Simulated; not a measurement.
**Cl_F in YOF (R-3m): charge-transition levels and formation energies**

Charge states of Cl_F in YOF (R-3m), set against the band edges. Model: a cell of 36 host atoms with 1 F taken out and 1 Cl put in.

Program: an electronic-structure code. Level of theory: place-levels on PBEsol runs: charge-transition levels and formation energies with image-charge correction and potential alignment at the atomic sites. Results are calculated unless marked as measured.

### 1. Set-up

The cell holds 36 atoms: 12 Y, 12 O, 11 F and 1 Cl. Its edges and angles: a = 7.548 Å, b = 11.323 Å, c = 6.641 Å, α = 73.5°, β = 73.5°, γ = 60.0°. It derives from YOF (space group R-3m). Nearest the centre at fractional (0.435, 0.623, 0.390): Cl11 at 0.00 Å, Y25 at 2.42 Å, Y13 at 2.42 Å, Y31 at 2.42 Å, Y8 at 2.42 Å, F18 at 2.58 Å, F30 at 2.58 Å, F36 at 2.58 Å.

Coordinates:

```xyz
36
Lattice="-3.7742 6.5371 0.0000 -11.3226 0.0000 0.0000 -1.8871 1.0895 6.2730" Properties=species:S:1:pos:R:3 pbc="T T T"
Y    -1.8871    1.0895    1.4039
Y    -5.6613    3.2685    4.8691
O    -3.7742    2.1790    5.4236
O    -3.7742    2.1790    0.8494
F    -5.6613    3.2685    2.4492
F    -1.8871    1.0895    3.8238
Y    -5.6613    1.0895    1.4039
Y    -9.4355    3.2685    4.8691
O    -7.5484    2.1790    5.4236
O    -7.5484    2.1790    0.8494
Cl   -9.4355    3.2685    2.4492
F    -5.6613    1.0895    3.8238
Y    -9.4355    1.0895    1.4039
Y   -13.2096    3.2685    4.8691
O   -11.3226    2.1790    5.4236
O   -11.3226    2.1790    0.8494
F   -13.2096    3.2685    2.4492
F    -9.4355    1.0895    3.8238
Y    -3.7742    4.3581    1.4039
Y    -7.5484    6.5371    4.8691
O    -5.6613    5.4476    5.4236
O    -5.6613    5.4476    0.8494
F    -7.5484    6.5371    2.4492
F    -3.7742    4.3581    3.8238
Y    -7.5484    4.3581    1.4039
Y   -11.3226    6.5371    4.8691
O    -9.4355    5.4476    5.4236
O    -9.4355    5.4476    0.8494
F   -11.3226    6.5371    2.4492
F    -7.5484    4.3581    3.8238
Y   -11.3226    4.3581    1.4039
Y   -15.0967    6.5371    4.8691
O   -13.2096    5.4476    5.4236
O   -13.2096    5.4476    0.8494
F   -15.0967    6.5371    2.4492
F   -11.3226    4.3581    3.8238
```

Screening for the image-charge correction: ε∞ = (3.57, 3.57, 3.31), ε0 = (13.25, 13.25, 12.58), computed on the host (DFPT, PBEsol).

The cell's shortest repeat is 6.6 Å.

### 2. The runs of each charge state

Levels follow from differences of total energies between charge states, each relaxed by itself.

Each atom starts 0.08 Å or so off its site in a random direction. Forces are taken at the zone centre alone. The cell holds 1 electron more than the neutral one, with a uniform background that keeps it neutral on the whole. The electron count is odd, so at least one spin is unpaired; this run locks the moment at 1 μB.

One of the inputs; charge, spin and start change from state to state.

Contents of qm1_M1.relax/input.yaml:

```yaml
crystal:
  lattice:
    - [-1.8870926, 3.26854026, 0.0]
    - [-3.7741852, 0.0, 0.0]
    - [-1.8870926, 1.08951342, 6.27299346]
  atoms:
    - { symbol: "Y", position: [0.25873487, 0.25873487, 0.22379538] }
    - { symbol: "Y", position: [0.74126513, 0.74126513, 0.77620462] }
    - { symbol: O, position: [0.378469, 0.378469, 0.86459301] }
    - { symbol: O, position: [0.621531, 0.621531, 0.13540699] }
    - { symbol: F, position: [0.86985517, 0.86985517, 0.3904345] }
    - { symbol: F, position: [0.13014483, 0.13014483, 0.6095655] }
  supercell: [2, 3, 1]
  defects: [{ substitution: { at: 10, symbol: Cl } }]
total_charge: -1
basis:
  ecutwfc: 420
  xc_grid: 2
hamiltonian:
  xc: pbesol
kpoints:
  mp_grid: { grid: [1, 1, 1] }
magnetization:
  spin_polarized: true
  initial_magnetization: 1
  spin_locking: { lock_magnetization: hard }
scf:
  occupations: { method: fixed }
  max_iter: 80
output:
  forces: true
  charged_corrections:
    epsilon: [3.57, 3.57, 3.31]
    static_epsilon: [13.25, 13.25, 12.58]
relax:
  f_tol: 0.02
  max_steps: 80
  random_displacement: { amplitude: 0.08, seed: 519 }
checkpoint:
  write: "../qm1_M1.relax.run"
  compress: false
  write_wavefunctions: true
  write_every: 100000
```

Command:

```sh
dft run input.yaml --threads 2 --pin off --max-ram 3768MiB --backend cpu --events-out ev --progress --plain --runs-dir out
```

The relaxed structure is kept and the sampling changed to a 2×2×2 shifted mesh.

The run of this state that the levels use, under PBEsol:

Contents of qm1_M1.point/input.yaml:

```yaml
crystal:
  checkpoint: "../qm1_M1.relax.run"
  host: checkpoint
total_charge: -1
basis:
  ecutwfc: 420
  xc_grid: 2
hamiltonian:
  xc: pbesol
kpoints:
  mp_grid: { grid: [2, 2, 2], shift: [0.5, 0.5, 0.5] }
magnetization:
  spin_polarized: true
  initial_magnetization: 1
  spin_locking: { lock_magnetization: hard }
scf:
  occupations: { method: fermi_dirac, width: 0.01 }
  max_iter: 80
output:
  forces: true
  eigenvalues: true
  charged_corrections:
    epsilon: [3.57, 3.57, 3.31]
    static_epsilon: [13.25, 13.25, 12.58]
    defect_position: [0.434739, 0.623159, 0.391566]
  eigenstates: { localisation: true }
  populations: true
  efg: {}
  band_densities: [{ bands: [v1, v1] }, { bands: [c1, c1] }]
  write_density: true
  write_potential: true
  volumetric_format: npy
  elf: true
checkpoint:
  read: "../qm1_M1.relax.run"
  write: "../qm1_M1.point.run"
  compress: false
  write_wavefunctions: false
  write_every: 100000
```

Relaxations under PBEsol at the zone centre alone; times on 2 threads of Arm Neoverse V2, shared host:

| charge | moment (μB) | occupations | outcome | steps | largest displacement against the far atoms (Å) | time |
| --- | --- | --- | --- | --- | --- | --- |
| −1 | 1 | fixed | converged | 10 | 0.26 | 76 s |
| 0 | 0 | fixed | converged | 9 | 0.24 | 32 s |
| +1 | 1 | fixed | converged | 9 | 0.20 | 87 s |

Single points under PBEsol at a 2×2×2 shifted mesh; times on 2 threads of Arm Neoverse V2, shared host:

| charge | moment (μB) | occupations | outcome | time |
| --- | --- | --- | --- | --- |
| −1 | 1 | fermi-dirac | converged | 1.8 min |
| 0 | 0 | fermi-dirac | converged | 49 s |
| +1 | 1 | fermi-dirac | converged | 2.1 min |

Distances (Å) from Cl11 to the nearest atoms after relaxation with PBEsol:

| charge | moment (μB) | 1. | 2. | 3. | 4. | 5. | 6. |
| --- | --- | --- | --- | --- | --- | --- | --- |
| −1 | 1 | Y 2.53 | Y 2.56 | Y 2.61 | F 2.63 | Y 2.64 | F 2.67 |
| 0 | 0 | Y 2.53 | Y 2.55 | Y 2.60 | Y 2.61 | F 2.65 | F 2.68 |
| +1 | 1 | Y 2.54 | Y 2.57 | Y 2.61 | Y 2.61 | F 2.65 | F 2.66 |

### 3. Placing the levels, PBEsol

A charged cell interacts with its images and the background, and its potential has another zero than the host's. place-levels removes the first by a point-charge model, screened by the static dielectric constant since the ions have relaxed around the charge, and the second by comparing potentials at atoms far from the defect.

The host is a run of the defect-free crystal in the same cutoffs, grids and k-points, so that basis and sampling errors cancel in part in the differences. The host is run in a cell of 18 atoms on a matching mesh. Its band edges are searched through the zone by a band path, so the gap is smaller than, or equal to, that on the mesh. Chemical potentials are energies per atom of F (F2 molecule) and Cl (Cl2 molecule), run with the same functional and cutoff.

Contents of levels.point.yaml:

```yaml
host:
  run: host.point.run
states: [qm1_M1.point.run, q0.point.run, qp1_M1.point.run]
geometry_from:
  qm1_M1.point.run: qm1_M1.relax.run
  q0.point.run: q0.relax.run
  qp1_M1.point.run: qp1_M1.relax.run
  host.point.run: host.relax.run
chemical_potentials:
  F:
    energy: -797.642924
    dataset: <sha256 of the dataset>
  Cl:
    energy: -1060.711994
    dataset: "<sha256 of the dataset>"
```

Command:

```sh
dft place-levels levels.point.yaml -- --threads 2 --pin off --max-ram 3768MiB
```

Numbers of over 12 decimals in the logs are rounded to 6 here.

The program printed:

```text
[... repeated set-up lines and file paths are left out, and long positions are rounded to six places ...]
(+1/0) 0.022 eV beneath the valence edge (-0.091 eV without the band-filling correction), in the valence band
(0/-1) 5.018 eV above the valence edge, in the conduction band
formation energy of charge +1: +4.119 eV with the Fermi level at the valence edge
formation energy of charge 0: +4.096 eV with the Fermi level at the valence edge
formation energy of charge -1: +9.114 eV with the Fermi level at the valence edge
  edges by pbesol, gap 4.945 eV; the host is sampled to repeats of 17.04 Å
  the defect's cells are sampled to repeats of 17.04 Å, like sampling
  charge +1: -62221.1440 eV with its correction of +0.301 eV, at epsilon [13.25, 13.25, 12.58], aligned at sites: +0.1053 eV, mean over 25 atomic sites at or beyond 3.32 Å from the host's site at [0.4354, 0.6237, 0.3904] by the defect at [0.4347, 0.6232, [...]
  states[2] (qp1_M1.point.run): levels filled in part (TS 0.002 eV): its energy is of no whole electron's
  charge 0: +0.000 eV for its dipole among its images, +0.000 omitted
  charge -1: -62199.5936 eV with its correction of -0.110 eV, at epsilon [13.25, 13.25, 12.58], aligned at sites: +0.3055 eV, mean over 25 atomic sites at or beyond 3.32 Å from the host's site at [0.4354, 0.6237, 0.3904] by the defect at [0.4347, 0.6232, [...]
  of states[2] (qp1_M1.point.run): how wide its charge is, is not read beside other atoms or cores, and a band state would take no correction. [...]
  of states[1] (q0.point.run): its displacements don't fall off away from the defect: farther atoms stand 0.031 Å off the host's places. [...]
  of states[0] (qm1_M1.point.run): how wide its charge is, is not read beside other atoms or cores, and a band state would take no correction. [...]
```

The job ended after 0.15 s (2 threads of Arm Neoverse V2, shared host).

Under PBEsol the gap is 4.95 eV, (+1/0) -0.02 (outside the gap) (with band filling), (0/−1) 5.02 (outside the gap) eV.

Levels between the charges placed, in eV above the valence top:

|  | gap (eV) | (+1/0) | (0/−1) |
| --- | --- | --- | --- |
| PBEsol | 4.95 | -0.02 | 5.02 |

Corrections by state:

| charge | moment (μB) | image terms and alignment (eV) | band filling (eV) | ε used | over the lowest of its charge, as the program ranks them, band filling apart (eV) |
| --- | --- | --- | --- | --- | --- |
| +1 | 1.0 | 0.301 | -0.069 | principal values (12.58, 13.25, 13.25) | 0.000 |
| 0 | 0.0 | 0.000 | - | - | 0.000 |
| −1 | 1.0 | -0.110 | - | principal values (12.58, 13.25, 13.25) | 0.000 |

From the program's caveats on the states, each cut to its opening words:

- charge +1 (1 μB), −1 (1 μB): how wide its charge is, is not read beside other atoms or cores, and a band state would take no correction
- charge +1 (1 μB): a band-filling correction moves a carrier to the host's band edge, which changes its energy by -0.069 eV
- charge +1 (1 μB): the host's ions (past the first shell or, of a walk that freed a part, those that it held) aren't shown at rest: they stand up to 0.099 Å off their sites, 0.97 [...]
- charge +1 (1 μB): its displacements don't fall off away from the defect: farther atoms stand 0.048 Å off the host's places
- charge 0: its displacements don't fall off away from the defect: farther atoms stand 0.031 Å off the host's places
- charge −1 (1 μB): its alignment with the host at atomic sites is doubtful: the mean over the far sites moves by -0.0542 eV from their farther parts to their nearer, more than [...]
- charge −1 (1 μB): the host's ions (past the first shell or, of a walk that freed a part, those that it held) aren't shown at rest: they stand up to 0.108 Å off their sites, 0.77 [...]
- charge −1 (1 μB): the far atoms show a dipole or second moment of the defect's charge, for which the correction takes or leaves out 0.172 eV: further moments aren't read, and [...]
- charge −1 (1 μB): its sublattices stand up to 0.0336 Å off the host's, which by the two runs' forces adds about -0.01 eV to its energy against the host's, and moves the band [...]
- charge −1 (1 μB): its displacements don't fall off away from the defect: farther atoms stand 0.071 Å off the host's places

Formation energies (eV), elemental references (Δμ(F) = 0.00 eV, Δμ(Cl) = 0.00 eV):

| charge | Fermi level at the valence top | at the conduction bottom |
| --- | --- | --- |
| +1 | 4.12 | 9.06 |
| 0 | 4.10 | 4.10 |
| −1 | 9.11 | 4.17 |

### 4. The same at the relaxations' own k-points

The relaxations' own energies give the levels at their sampling, for comparison.

Contents of levels.relax_mesh.yaml:

```yaml
host:
  run: host.relax.run
states: [qm1_M1.relax.run, q0.relax.run, qp1_M1.relax.run]
chemical_potentials:
  F:
    energy: -797.642924
    dataset: <sha256 of the dataset>
  Cl:
    energy: -1060.711994
    dataset: "<sha256 of the dataset>"
```

Command:

```sh
dft place-levels levels.relax_mesh.yaml -- --threads 2 --pin off --max-ram 3768MiB
```

The program printed:

```text
[...]
(0/-1) 4.985 eV above the valence edge, in the conduction band
formation energy of charge +1: +4.071 eV with the Fermi level at the valence edge
formation energy of charge 0: +4.066 eV with the Fermi level at the valence edge
formation energy of charge -1: +9.052 eV with the Fermi level at the valence edge
  edges by pbesol, gap 4.916 eV; the host is sampled to repeats of 6.64 Å
[... the lines on each state left out ...]
```

The job ended after 0.08 s (2 threads).

Levels between neighbouring charges, in eV above the valence top:

|  | gap (eV) | (+1/0) | (0/−1) |
| --- | --- | --- | --- |
| the zone centre alone | 4.92 | 0.00 | 4.99 |
| a 2×2×2 shifted mesh | 4.95 | -0.02 | 5.02 |

Going from the zone centre alone to a 2×2×2 shifted mesh moves the levels that carry no band-filling term by up to 0.03 eV and formation energies against the elements by up to 0.06 eV; band-filling terms, which differ between samplings, are in these energies.

### 5. Levels against the band edges, LDA

LDA on the same structure is run to see how far the result rests on the functional, though not on the errors that semilocal functionals share; the sampling changes too, to the zone centre alone, so differences hold both changes.

qm1_M1.lda/input.yaml, as its differences from qm1_M1.point/input.yaml of step 2:

```diff
@@ -8,5 +8,5 @@
 hamiltonian:
-  xc: pbesol
+  xc: lda
 kpoints:
-  mp_grid: { grid: [2, 2, 2], shift: [0.5, 0.5, 0.5] }
+  mp_grid: { grid: [1, 1, 1] }
 magnetization:
@@ -34,4 +34,3 @@
 checkpoint:
-  read: "../qm1_M1.relax.run"
-  write: "../qm1_M1.point.run"
+  write: "../qm1_M1.lda.run"
   compress: false
```

The job ended after 26 s (2 threads; peak memory 0.84 GiB; 50 s of CPU time).

Contents of levels.lda.yaml:

```yaml
host:
  run: host.lda.run
states: [qm1_M1.lda.run, q0.lda.run, qp1_M1.lda.run]
geometry_from:
  qm1_M1.lda.run: qm1_M1.relax.run
  q0.lda.run: q0.relax.run
  qp1_M1.lda.run: qp1_M1.relax.run
  host.lda.run: host.relax.run
chemical_potentials:
  F:
    energy: -790.693682
    dataset: <sha256 of the dataset>
  Cl:
    energy: -1043.763907
    dataset: "<sha256 of the dataset>"
```

Command:

```sh
dft place-levels levels.lda.yaml -- --threads 2 --pin off --max-ram 3768MiB
```

The program printed:

```text
(+1/0) 0.000 eV above the valence edge (-0.101 eV without the band-filling correction), 4.863 eV under the conduction edge
(0/-1) 5.058 eV above the valence edge, in the conduction band
formation energy of charge +1: +3.842 eV with the Fermi level at the valence edge
formation energy of charge 0: +3.842 eV with the Fermi level at the valence edge
formation energy of charge -1: +8.900 eV with the Fermi level at the valence edge
  edges by lda, gap 4.863 eV; the host is sampled to repeats of 6.64 Å
[... the lines on each state left out ...]
```

It took 0.15 s on 2 threads.

Under LDA the gap is 4.86 eV, (+1/0) 0.00 (with band filling), (0/−1) 5.06 (outside the gap) eV.

### 6. What a wrong or other choice does

A choice is tested by changing it alone.

levels.try0.yaml is levels.point.yaml with these lines changed:

```diff
+epsilon: 4.63
+static_epsilon: 17.32
```

Command:

```sh
dft place-levels levels.try0.yaml -- --threads 2 --pin off --max-ram 3768MiB
```

The program printed:

```text
[...]
(0/-1) 4.984 eV above the valence edge, in the conduction band
formation energy of charge +1: +4.119 eV with the Fermi level at the valence edge
formation energy of charge 0: +4.096 eV with the Fermi level at the valence edge
formation energy of charge -1: +9.081 eV with the Fermi level at the valence edge
  edges by pbesol, gap 4.945 eV; the host is sampled to repeats of 17.04 Å
[... the lines on each state left out ...]
```

The job ended after 0.15 s (2 threads of Arm Neoverse V2, shared host).

The change: single dielectric constants in place of the tensors, a third over their means.

Levels in eV above the valence top; the changed ones are not the defect's:

|  | gap (eV) | (+1/0) | (0/−1) |
| --- | --- | --- | --- |
| changed | 4.95 | -0.02 | 4.98 |
| as set up | 4.95 | -0.02 | 5.02 |

The largest shift is 0.03 eV, band-filling terms included.

### 7. The ladder

Levels between neighbouring charges, in eV above each run's own valence top:

|  | gap (eV) | (+1/0) | (0/−1) | CPU time a state at this stage (restarts are quicker than cold starts) |
| --- | --- | --- | --- | --- |
| PBEsol, 2×2×2 shifted mesh | 4.95 | -0.02 | 5.02 | 3.1 min |
| LDA on PBEsol structures, zone centre alone | 4.86 | 0.00 | 5.06 | 38 s |

### 8. What came out

```yaml
gap_of_the_host: 4.95 eV (PBEsol)
level_plus_1_over_0: 0.02 eV below the valence top (-0.09 eV above the valence top without the band-filling term)
level_0_minus_1: 5.02 eV above the valence top, past the conduction bottom
lowest_of_the_charges_placed_just_above_the_valence_top_0p02_ev: 0
lowest_of_the_charges_placed_just_below_the_conduction_bottom_0p02_ev: 0
lowest_formation_energy_at_mid_gap_of_the_charges_run_elemental_references: 4.10 eV
```

In words: Of the charges placed (−1, 0 and +1), 0 is the lowest from 0.02 eV above the valence top to 0.02 eV below the conduction bottom, a gap of 4.95 eV. (0/−1) lies 0.07 eV from a band edge, less than the doubt on such levels. States placed: +1 at 1 μB; 0 at 0 μB; −1 at 1 μB. Other spin states or structures, where not listed, weren't placed. The program finds carriers beyond a band edge of the host and adds a band-filling term at charge +1 (-0.07 eV); steps to such a charge show no bound level, and a defect level inside a band would be read the same way. Cl is taken at its element; compounds, which aren't counted here, bound the chemical potentials and would shift these formation energies. Going from the zone centre alone to a 2×2×2 shifted mesh moves the levels that carry no band-filling term by up to 0.03 eV and formation energies against the elements by up to 0.06 eV; band-filling terms, which differ between samplings, are in these energies. The program doubts the alignment of potentials for at least one state, a sign that the cell is small. Limits: the images are only 6.6 Å apart; PBEsol makes the gap too small and tends to spread out bound carriers; where a gas molecule sets a chemical potential or the host's formation energy, its binding is uncorrected; force components of up to 0.32 eV/Å remain in a run at the final settings.

[Logs are printed without paths, hosts, clocks, repeated set-up lines and the standing remarks that a program may print on its own settings, such as how far it seeks lower states.]

[Hosts, paths, dates, database ids (printed as entryN), source tags and the programs' standing remarks are cut or masked in the printed files.]

[Where a table of states has a column of steps, it counts the stored structures, which are thinned; the runs took as many ionic steps or more.]

[A defect's name tells the site on which it was built; relaxed atoms can leave that site.]

[For some hosts the program warned that the k-mesh of the response run may be too coarse for force constants and the static dielectric constant; such warnings are not shown here.]
